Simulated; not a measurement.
# InP: band edges against volume, part 2 of 4

How does the volume move the gap of InP? The cell was relaxed beforehand at this level; its volume lies 3.9 % under that of the starting entry.

DFT LDA, scalar-relativistic, plane waves, PAW.

So far, gap on the ground-state mesh (eV): step 2 (tight relaxation) 0.641; step 5 (effective masses, V/V0 1.06) 0.322.

## (6) Another volume, V/V0 1.03

The next volume of the series.

The cell differs from the one that the last finished run ended in (a 4.193 → 4.152 Å, b 4.193 → 4.152 Å, c 6.883 → 6.821 Å).

The input, input.yaml:

```yaml
crystal:
  lattice:
    - [4.1517343952, -2.875e-07, 0.0]
    - [-2.0758669486, 3.5955075997, 0.0]
    - [0.0, 0.0, 6.8213998108]
  atoms:
    - { symbol: In, position: [0.6666666667, 0.3333333333, 0.5003283697] }
    - { symbol: In, position: [0.3333333333, 0.6666666667, 0.0003283697] }
    - { symbol: P, position: [0.6666666667, 0.3333333333, 0.8746726303] }
    - { symbol: P, position: [0.3333333333, 0.6666666667, 0.3746726303] }
kpoints:
  mp_grid: { grid: [12, 12, 6] }
hamiltonian:
  xc: lda
scf:
  occupations: { method: gaussian, width: 0.02 }
output:
  forces: true
  stress: true
  eigenvalues: true
relax:
  adjacent_minimum: "off"
  f_tol: 0.001
  max_steps: 60
  cell: { stress_tol: 0.02, fix: [volume] }
```

On the command line:

```console
$ dft run input.yaml --threads 4 --pin off --max-ram 8192MiB --backend cpu --events-out ev --progress --plain --runs-dir out
```

Numbers of over 12 decimals in the logs are rounded to 6 here.

The program printed:

```text
[...]
Crystal: 4 atoms, lattice volume = 101.827 Å³
Basis set: ecut = 420 eV, 1973 PW (Γ)
Bands: 22, of which v1, the nominal top of the filled ones, is band 18 counted from 1 (17 counted from 0)
Symmetry: 12 space group operations
[...]
k-points: 76 of 864 (time reversal used)
[...]
--- Relaxed structure (3 steps of the walk, 3 accepted, 1 SCFs on fresh bases) ---
[...]
cell:  # Å, volume = 101.8271 Å³
    - [4.152503, -2.875634620187663e-7, 0]
    - [-2.076251, 3.596173, 0]
    - [0, 0, 6.818874]
  atoms:
    - { symbol: In, position: [0.666667, 0.333333, 0.500203] }
    - { symbol: In, position: [0.333333, 0.666667, 0.000203411] }
    - { symbol: P, position: [0.666667, 0.333333, 0.874798] }
    - { symbol: P, position: [0.333333, 0.666667, 0.374798] }
[key lines of the parts left out:]
SCF converged after 4 iterations
Free energy (F): -12367.065327 eV
Fermi energy:    6.881633 eV
P = ⅓ Tr σ = -1.9618 GPa (-19.618 kbar)
```

Elapsed: 8.9 s, on 4 threads of Intel Xeon Platinum 8559C (Emerald Rapids), shared host; peak memory 0.58 GiB; 34 s of CPU time.

Little changed from the start: no atom moved by 0.005 Å and no cell edge by 0.1 %.

## (7) Bands over the whole zone, band mesh 12×12×6, V/V0 1.03

The input, input.yaml:

```yaml
crystal:
  lattice:
    - [4.1525032703, -2.876e-07, 0.0]
    - [-2.0762513861, 3.5961734652, 0.0]
    - [0.0, 0.0, 6.8188739516]
  atoms:
    - { symbol: In, position: [0.6666666667, 0.3333333333, 0.5002034111] }
    - { symbol: In, position: [0.3333333333, 0.6666666667, 0.0002034111] }
    - { symbol: P, position: [0.6666666667, 0.3333333333, 0.8747975889] }
    - { symbol: P, position: [0.3333333333, 0.6666666667, 0.3747975889] }
kpoints:
  mp_grid: { grid: [12, 12, 6] }
  band_path:
    path:
      - [[0.0, 0.0, 0.0], [0.5, 0.0, 0.0], [0.33333333, 0.33333333, 0.0], [0.0, 0.0, 0.0], [0.0, 0.0, 0.5], [0.5, 0.0, 0.5], [0.33333333, 0.33333333, 0.5], [0.0, 0.0, 0.5]]
      - [[0.5, 0.0, 0.5], [0.5, 0.0, 0.0]]
      - [[0.33333333, 0.33333333, 0.5], [0.33333333, 0.33333333, 0.0]]
    npoints: 8
hamiltonian:
  xc: lda
scf:
  occupations: { method: gaussian, width: 0.01 }
  n_extra_bands: 10
output:
  eigenvalues: true
  boltztrap: { nscf_kmesh: [12, 12, 6] }
checkpoint:
  read: start.run
  write: ck
  compress: false
  write_wavefunctions: false
  write_every: 100000
```

The program printed:

```text
[...]
Crystal: 4 atoms, lattice volume = 101.827 Å³
Basis set: ecut = 420 eV, 1973 PW (Γ)
Bands: 28, of which v1, the nominal top of the filled ones, is band 18 counted from 1 (17 counted from 0)
Symmetry: 12 space group operations
[...]
k-points: 76 of 864 (time reversal used)
[...]
--- Band table (eV; the first three rows and the last of 76) ---
  k-point 0: bands = [... 14 lower, 5.6054, 6.5298, 6.6418, 6.6418, 7.1209, 7.6745, 10.4629, 10.4629, ... 6 higher]
  k-point 1: bands = [... 14 lower, 5.6631, 5.6631, 6.5562, 6.5562, 7.7463, 7.9169, 10.5364, 10.5364, ... 6 higher]
  k-point 2: bands = [... 14 lower, 5.8273, 5.8273, 6.3380, 6.3380, 7.9539, 8.4041, 10.7482, 10.7482, ... 6 higher]
  k-point 75: bands = [... 14 lower, 3.3588, 3.3588, 5.1699, 5.1699, 9.0192, 9.0192, 11.1562, 11.1562, ... 6 higher]
[key lines of the parts left out:]
SCF converged after 3 iterations
Free energy (F): -12367.065327 eV
Fermi energy:    6.881418 eV
```

The job ended after 4.8 s (4 threads; peak memory 0.56 GiB; 18 s of CPU time).

Electronic bands along the path, in eV, zero at the Fermi level of the run; v1 is the highest filled band, c1 the lowest empty one:

```csv
point,v4,v3,v2,v1,c1,c2,c3,c4
Γ,-1.28,-0.35,-0.24,-0.24,0.24,0.79,3.58,3.58
halfway,-3.13,-2.04,-1.06,-0.79,1.79,2.00,3.75,4.13
M,-3.77,-2.59,-2.23,-1.25,1.45,2.13,3.30,4.42
halfway,-3.80,-3.12,-2.36,-2.02,2.65,2.76,3.13,4.81
K,-4.17,-2.82,-2.82,-2.59,2.20,3.91,3.91,5.91
halfway,-3.58,-2.60,-1.27,-1.20,2.44,2.80,3.39,3.67
Γ,-1.28,-0.35,-0.24,-0.24,0.24,0.79,3.58,3.58
halfway,-1.15,-1.15,-0.42,-0.42,0.95,1.38,3.74,3.75
A,-0.81,-0.81,-0.81,-0.81,1.37,1.37,4.19,4.19
halfway,-2.23,-2.23,-1.50,-1.50,2.05,2.05,3.68,3.68
L,-2.08,-2.08,-2.01,-2.01,1.35,1.35,2.93,2.93
halfway,-2.95,-2.95,-1.81,-1.81,1.93,1.93,3.67,3.67
H,-3.52,-3.52,-1.71,-1.71,2.14,2.14,4.28,4.28
halfway,-2.18,-2.18,-2.03,-2.03,2.61,2.61,3.64,3.64
A,-0.81,-0.81,-0.81,-0.81,1.37,1.37,4.19,4.19
jump to L,-2.08,-2.08,-2.01,-2.01,1.35,1.35,2.93,2.93
halfway,-3.18,-2.43,-1.85,-1.51,1.35,1.57,3.53,3.80
M,-3.77,-2.59,-2.23,-1.25,1.45,2.13,3.30,4.42
jump to H,-3.52,-3.52,-1.71,-1.71,2.14,2.14,4.28,4.28
halfway,-4.00,-2.91,-2.30,-2.30,2.83,3.02,3.02,5.28
K,-4.17,-2.82,-2.82,-2.59,2.20,3.91,3.91,5.91
```

The path shows a direct gap of 0.48 eV (valence top at Γ, conduction bottom at Γ).

## (8) Effective masses, V/V0 1.03

input.yaml, the sections that differ from step 7:

```yaml
kpoints:
  mp_grid: { grid: [12, 12, 6] }
output:
  eigenvalues: true
  eigenstates:
    kpoints:
      - [0.0, 0.0, 0.0]
      - [0.005287131, -0.002643565, 0.0]
      - [0.0, 0.00457879, 0.0]
      - [0.0, 0.0, 0.00868206]
      - [0.003738566, 0.001368411, 0.0]
      - [0.003738567, -0.005106977, 0.0]
      - [0.003738566, -0.001869283, 0.006139143]
      - [0.003738566, -0.001869283, -0.006139143]
      [... 151 more points cut here ...]
# crystal, hamiltonian, scf, checkpoint: as in step 7
```

The program printed:

```text
[...]
Crystal: 4 atoms, lattice volume = 101.827 Å³
Basis set: ecut = 420 eV, 1973 PW (Γ)
Bands: 28, of which v1, the nominal top of the filled ones, is band 18 counted from 1 (17 counted from 0)
Symmetry: 12 space group operations
[...]
k-points: 76 of 864 (time reversal used)
[...]
--- Band table (eV; the first three rows and the last of 76) ---
  k-point 0: bands = [... 14 lower, 5.6054, 6.5298, 6.6418, 6.6418, 7.1209, 7.6745, 10.4629, 10.4629, ... 6 higher]
  k-point 1: bands = [... 14 lower, 5.6631, 5.6631, 6.5562, 6.5562, 7.7463, 7.9169, 10.5364, 10.5364, ... 6 higher]
  k-point 2: bands = [... 14 lower, 5.8273, 5.8273, 6.3380, 6.3380, 7.9539, 8.4041, 10.7482, 10.7482, ... 6 higher]
  k-point 75: bands = [... 14 lower, 3.3588, 3.3588, 5.1699, 5.1699, 9.0192, 9.0192, 11.1562, 11.1562, ... 6 higher]
[key lines of the parts left out:]
SCF converged after 3 iterations
Free energy (F): -12367.065327 eV
Fermi energy:    6.881418 eV
```

Wall time 5.8 s (4 threads); peak memory 0.6 GiB.

At V/V0 = 1.03 the gap is 0.48 eV, from Γ to Γ, against 0.32 eV (Γ to Γ) at 1.06.

## (9) Another volume, V/V0 0.97

The next volume of the series.

The cell differs from the one that the last finished run ended in (a 4.153 → 4.070 Å, b 4.153 → 4.070 Å, c 6.819 → 6.686 Å).

The input, input.yaml:

```yaml
crystal:
  lattice:
    - [4.0695001158, -2.818e-07, 0.0]
    - [-2.0347498138, 3.5242906219, 0.0]
    - [0.0, 0.0, 6.6862869051]
  atoms:
    - { symbol: In, position: [0.6666666667, 0.3333333333, 0.5003283697] }
    - { symbol: In, position: [0.3333333333, 0.6666666667, 0.0003283697] }
    - { symbol: P, position: [0.6666666667, 0.3333333333, 0.8746726303] }
    - { symbol: P, position: [0.3333333333, 0.6666666667, 0.3746726303] }
kpoints:
  mp_grid: { grid: [12, 12, 6] }
hamiltonian:
  xc: lda
scf:
  occupations: { method: gaussian, width: 0.02 }
output:
  forces: true
  stress: true
  eigenvalues: true
relax:
  adjacent_minimum: "off"
  f_tol: 0.001
  max_steps: 60
  cell: { stress_tol: 0.02, fix: [volume] }
```

The program printed:

```text
[...]
Crystal: 4 atoms, lattice volume = 95.895 Å³
Basis set: ecut = 420 eV, 1859 PW (Γ)
Bands: 22, of which v1, the nominal top of the filled ones, is band 18 counted from 1 (17 counted from 0)
Symmetry: 12 space group operations
[...]
k-points: 76 of 864 (time reversal used)
[...]
--- Relaxed structure (2 steps of the walk, 2 accepted, 1 SCFs on fresh bases) ---
[...]
cell:  # Å, volume = 95.8954 Å³
    - [4.068194, -2.817407793432128e-7, 0]
    - [-2.034097, 3.523160, 0]
    - [0, 0, 6.690579]
  atoms:
    - { symbol: In, position: [0.666667, 0.333333, 0.500489] }
    - { symbol: In, position: [0.333333, 0.666667, 0.00048895] }
    - { symbol: P, position: [0.666667, 0.333333, 0.874512] }
    - { symbol: P, position: [0.333333, 0.666667, 0.374512] }
[key lines of the parts left out:]
SCF converged after 5 iterations
Free energy (F): -12367.063289 eV
Fermi energy:    7.832202 eV
P = ⅓ Tr σ = 2.3114 GPa (23.114 kbar)
```

Run time: 6.2 s. Hardware: 4 threads; peak memory 0.56 GiB.

Little changed from the start: no atom moved by 0.005 Å and no cell edge by 0.1 %.

## (10) Bands over the whole zone, band mesh 12×12×6, V/V0 0.97

The input, input.yaml:

```yaml
crystal:
  lattice:
    - [4.0681944746, -2.817e-07, 0.0]
    - [-2.0340969933, 3.5231599035, 0.0]
    - [0.0, 0.0, 6.6905793706]
  atoms:
    - { symbol: In, position: [0.6666666667, 0.3333333333, 0.5004889499] }
    - { symbol: In, position: [0.3333333333, 0.6666666667, 0.0004889499] }
    - { symbol: P, position: [0.6666666667, 0.3333333333, 0.8745120501] }
    - { symbol: P, position: [0.3333333333, 0.6666666667, 0.3745120501] }
kpoints:
  mp_grid: { grid: [12, 12, 6] }
  band_path:
    path:
      - [[0.0, 0.0, 0.0], [0.5, 0.0, 0.0], [0.33333333, 0.33333333, 0.0], [0.0, 0.0, 0.0], [0.0, 0.0, 0.5], [0.5, 0.0, 0.5], [0.33333333, 0.33333333, 0.5], [0.0, 0.0, 0.5]]
      - [[0.5, 0.0, 0.5], [0.5, 0.0, 0.0]]
      - [[0.33333333, 0.33333333, 0.5], [0.33333333, 0.33333333, 0.0]]
    npoints: 8
hamiltonian:
  xc: lda
scf:
  occupations: { method: gaussian, width: 0.01 }
  n_extra_bands: 10
output:
  eigenvalues: true
  boltztrap: { nscf_kmesh: [12, 12, 6] }
checkpoint:
  read: start.run
  write: ck
  compress: false
  write_wavefunctions: false
  write_every: 100000
```

The program printed:

```text
[...]
Crystal: 4 atoms, lattice volume = 95.895 Å³
Basis set: ecut = 420 eV, 1859 PW (Γ)
Bands: 28, of which v1, the nominal top of the filled ones, is band 18 counted from 1 (17 counted from 0)
Symmetry: 12 space group operations
[...]
k-points: 76 of 864 (time reversal used)
[...]
--- Band table (eV; the first three rows and the last of 76) ---
  k-point 0: bands = [... 14 lower, 6.2994, 7.2910, 7.4287, 7.4287, 8.2354, 8.6000, 11.2412, 11.2412, ... 6 higher]
  k-point 1: bands = [... 14 lower, 6.3618, 6.3623, 7.3345, 7.3345, 8.6727, 8.9702, 11.3170, 11.3170, ... 6 higher]
  k-point 2: bands = [... 14 lower, 6.5395, 6.5395, 7.0953, 7.0953, 8.8856, 9.4171, 11.5358, 11.5358, ... 6 higher]
  k-point 75: bands = [... 14 lower, 3.8481, 3.8481, 5.8097, 5.8097, 9.8787, 9.8787, 11.9054, 11.9054, ... 6 higher]
[key lines of the parts left out:]
SCF converged after 2 iterations
Free energy (F): -12367.063289 eV
Fermi energy:    7.832076 eV
```

It took 4.3 s on 4 threads; peak memory 0.54 GiB; 16 s of CPU time.

## (11) Effective masses, V/V0 0.97

input.yaml, the sections that differ from step 10:

```yaml
kpoints:
  mp_grid: { grid: [12, 12, 6] }
output:
  eigenvalues: true
  eigenstates:
    kpoints:
      - [0.0, 0.0, 0.0]
      - [0.005179786, -0.002589893, 0.0]
      - [0.0, 0.004485827, 0.0]
      - [0.0, 0.0, 0.00851871]
      - [0.003662662, 0.001340628, 0.0]
      - [0.003662662, -0.005003289, 0.0]
      - [0.003662662, -0.001831331, 0.006023638]
      - [0.003662662, -0.001831331, -0.006023638]
      [... 204 more points cut here ...]
# crystal, hamiltonian, scf, checkpoint: as in step 10
```

The program printed:

```text
[...]
Crystal: 4 atoms, lattice volume = 95.895 Å³
Basis set: ecut = 420 eV, 1859 PW (Γ)
Bands: 28, of which v1, the nominal top of the filled ones, is band 18 counted from 1 (17 counted from 0)
Symmetry: 12 space group operations
[...]
k-points: 76 of 864 (time reversal used)
[...]
--- Band table (eV; the first three rows and the last of 76) ---
  k-point 0: bands = [... 14 lower, 6.2994, 7.2910, 7.4287, 7.4287, 8.2354, 8.6000, 11.2412, 11.2412, ... 6 higher]
  k-point 1: bands = [... 14 lower, 6.3618, 6.3623, 7.3345, 7.3345, 8.6727, 8.9702, 11.3170, 11.3170, ... 6 higher]
  k-point 2: bands = [... 14 lower, 6.5395, 6.5395, 7.0953, 7.0953, 8.8856, 9.4171, 11.5358, 11.5358, ... 6 higher]
  k-point 75: bands = [... 14 lower, 3.8481, 3.8481, 5.8097, 5.8097, 9.8787, 9.8787, 11.9054, 11.9054, ... 6 higher]
[key lines of the parts left out:]
SCF converged after 2 iterations
Free energy (F): -12367.063289 eV
Fermi energy:    7.832076 eV
```

It took 6.3 s on 4 threads; peak memory 0.64 GiB; 24 s of CPU time.

Principal masses from central differences at 0.008 and 0.03 1/Å; none where several bands meet, where no mass tensor could be fitted or where the gap at the point is too small for a parabola. Band extrema:

```csv
band,point,k1,k2,k3,valleys in the zone,degeneracy,E - E_VBM (eV),direct gap there (eV),m1 (m_e),m2 (m_e),m3 (m_e),DOS mass of one valley (m_e),conductivity mass (m_e),non-parabolicity (1/eV)
conduction,Γ,0,0,0,1,1,0.8067,0.8067,0.0593,0.068,0.068,0.0649,0.0648,1.2
conduction,"(0,-0.5,0.37)",0,-0.5,0.3722,6,1,1.407,3.054,0.21,0.218,4.12,0.574,0.313,-
conduction,M,0,-0.5,0,3,1,1.655,2.764,0.139,1.35,1.76,0.692,0.353,-
valence,Γ,0,0,0,1,2,0,0.8067,-,-,-,-,-,-
```

At V/V0 = 0.97 the gap is 0.81 eV, from Γ to Γ, against 0.48 eV (Γ to Γ) at 1.03.

## (12) Another volume, V/V0 0.94

The next volume of the series.

The cell differs from the one that the last finished run ended in (a 4.068 → 4.027 Å, b 4.068 → 4.027 Å, c 6.691 → 6.617 Å).

The input, input.yaml:

```yaml
crystal:
  lattice:
    - [4.0271064067, -2.789e-07, 0.0]
    - [-2.0135529618, 3.4875765914, 0.0]
    - [0.0, 0.0, 6.6166330178]
  atoms:
    - { symbol: In, position: [0.6666666667, 0.3333333333, 0.5003283697] }
    - { symbol: In, position: [0.3333333333, 0.6666666667, 0.0003283697] }
    - { symbol: P, position: [0.6666666667, 0.3333333333, 0.8746726303] }
    - { symbol: P, position: [0.3333333333, 0.6666666667, 0.3746726303] }
kpoints:
  mp_grid: { grid: [12, 12, 6] }
hamiltonian:
  xc: lda
scf:
  occupations: { method: gaussian, width: 0.02 }
output:
  forces: true
  stress: true
  eigenvalues: true
relax:
  adjacent_minimum: "off"
  f_tol: 0.001
  max_steps: 60
  cell: { stress_tol: 0.02, fix: [volume] }
```

The program printed:

```text
[...]
Crystal: 4 atoms, lattice volume = 92.930 Å³
Basis set: ecut = 420 eV, 1811 PW (Γ)
Bands: 22, of which v1, the nominal top of the filled ones, is band 18 counted from 1 (17 counted from 0)
Symmetry: 12 space group operations
[...]
k-points: 76 of 864 (time reversal used)
[...]
--- Relaxed structure (4 steps of the walk, 4 accepted, 1 SCFs on fresh bases) ---
[...]
cell:  # Å, volume = 92.9296 Å³
    - [4.024783, -2.7874802083578874e-7, 0]
    - [-2.012391, 3.485564, 0]
    - [0.0, 0, 6.624276]
  atoms:
    - { symbol: In, position: [0.666667, 0.333333, 0.500653] }
    - { symbol: In, position: [0.333333, 0.666667, 0.000653309] }
    - { symbol: P, position: [0.666667, 0.333333, 0.874348] }
    - { symbol: P, position: [0.333333, 0.666667, 0.374348] }
[key lines of the parts left out:]
SCF converged after 4 iterations
Free energy (F): -12366.995854 eV
Fermi energy:    8.351018 eV
P = ⅓ Tr σ = 5.0512 GPa (50.512 kbar)
```

It took 9.2 s on 4 threads; peak memory 0.55 GiB.

Relaxation path:

```csv
step,energy less that of the first step (eV),largest force component (eV/Å),pressure (GPa),volume (Å³)
1,0.0000,0.0193,5.06,92.93
2,-0.0001,0.0036,5.05,92.93
3,-0.0001,0.0024,5.05,92.93
4,-0.0001,0.0000,5.05,92.93
5*,-0.0001,0.0000,5.05,92.93
```

Relaxation steps marked * repeat the geometry before them on a plane-wave basis chosen anew for their cell, so energy and pressure can jump there.

Forces are held to the 12 operations that the run works with; a distortion that breaks them can't arise in this run.

```csv
"conventional cell, symmetrised",before,after,change
a (Å),4.027,4.025,-0.1 %
b (Å),4.027,4.025,-0.1 %
c (Å),6.617,6.624,+0.1 %
volume (Å³/atom),23.23,23.23,+0.0 %
```

Final coordinates:

```cif
data_structure
_symmetry_space_group_name_H-M 'P 1'
_symmetry_Int_Tables_number 1
_cell_length_a 4.0248
_cell_length_b 4.0248
_cell_length_c 6.6243
_cell_angle_alpha 90.000
_cell_angle_beta 90.000
_cell_angle_gamma 120.000
_cell_volume 92.93
loop_
_atom_site_label
_atom_site_type_symbol
_atom_site_fract_x
_atom_site_fract_y
_atom_site_fract_z
_atom_site_occupancy
In1 In 0.66667 0.33333 0.50065 1
In2 In 0.33333 0.66667 0.00065 1
P3 P 0.66667 0.33333 0.87435 1
P4 P 0.33333 0.66667 0.37435 1
```

[end of part 2 of 4]

[Launcher and loader lines and one remark on files are left out of these logs.]

[Logs are printed without paths, hosts, clocks, repeated set-up lines and the standing remarks that a program may print on its own settings, such as how far it seeks lower states.]

[Hosts, paths, dates, database ids (printed as entryN), source tags and the programs' standing remarks are cut or masked in the printed files.]
